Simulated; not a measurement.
# TiO2 (Anatase, I4_1/amd): in-plane stress against strain, fitted and tested on a withheld row

System: TiO2 (Anatase, I4_1/amd), 4 O and 2 Ti in the cell. From the study “TiO2 (Anatase, I4_1/amd): modes against biaxial strain in the (001) plane, that of a and b”.

Method: DFT LDA, scalar-relativistic, plane waves, PAW; PAW set soft_1. Settings shared by all rows: cutoff 420 eV. The PAW files were made for PBE; the program adapts parts of them to the functional of the run, but their partial waves stay those of PBE, an approximation that was not tested in this session. Only the zone centre was solved, so an instability at another wavevector cannot show here.

Stress is positive in compression; energies are extrapolated to zero smearing, and E0 is that at rest; the axis is the normal of the plane; the edges not held and the atoms are relaxed in each cell.

Results; the value marked ? is withheld:

```csv
strain (%),in-plane stress (GPa)
-4,11.24
-3,8.45
-2,5.71
-1,2.92
0,?
1,-3.08
2,-6.28
3,-9.50
4,-12.65
```

**Question.** What in-plane stress should the row at strain = 0 % hold? Fit a suitable law to the other rows.

**Law.** Hooke's law makes the stress proportional to the strain at first, and higher-order elasticity bends the line, so a cubic is fitted; stress is positive in compression. In symbols, σ = c0 + c1 x + c2 x² + c3 x³, x in %, with in-plane stress in GPa.

**Fit.** Least squares on 8 rows gives c0 = -0.092791, c1 = -3.0004, c2 = -0.040795 and c3 = 8.9226e-4.

```csv
strain (%),computed,fit,computed − fit
-4,11.24,11.199,0.041
-3,8.45,8.517,-0.067
-2,5.71,5.738,-0.028
-1,2.92,2.866,0.054
1,-3.08,-3.133,0.053
2,-6.28,-6.250,-0.030
3,-9.50,-9.437,-0.063
4,-12.65,-12.690,0.040
```

The slope at zero strain gives a biaxial modulus of −100 c1 = 300 GPa in the (001) plane, that of a and b.

**Prediction.** At strain = 0 % the law predicts -0.093 GPa. The computed value is -0.01 GPa, 0.083 above the prediction. The row lies between fitted rows, so this is an interpolation. The miss is 1.7 times the rms residual of the fit, 0.049.

Measured cost of this study's runs, whether or not they are used above (LDA, TiO2, 6 atoms, cutoff 420 eV), all on 8 threads of Intel Xeon 6975P-C (Granite Rapids), shared host:

| run | k-mesh | runs | wall time |
| --- | --- | --- | --- |
| cell relaxation | 10×10×10 | 1 | 10 s |
| cell relaxation | 12×12×12 | 9 | 3.9 to 15 s each |
| DFPT phonons | 12×12×12 | 9 | 2.4 to 3.4 min each |

[Logs are printed without paths, hosts, clocks, repeated set-up lines and the standing remarks that a program may print on its own settings, such as how far it seeks lower states.]

[Hosts, paths, dates, database ids (printed as entryN), source tags and the programs' standing remarks are cut or masked in the printed files.]
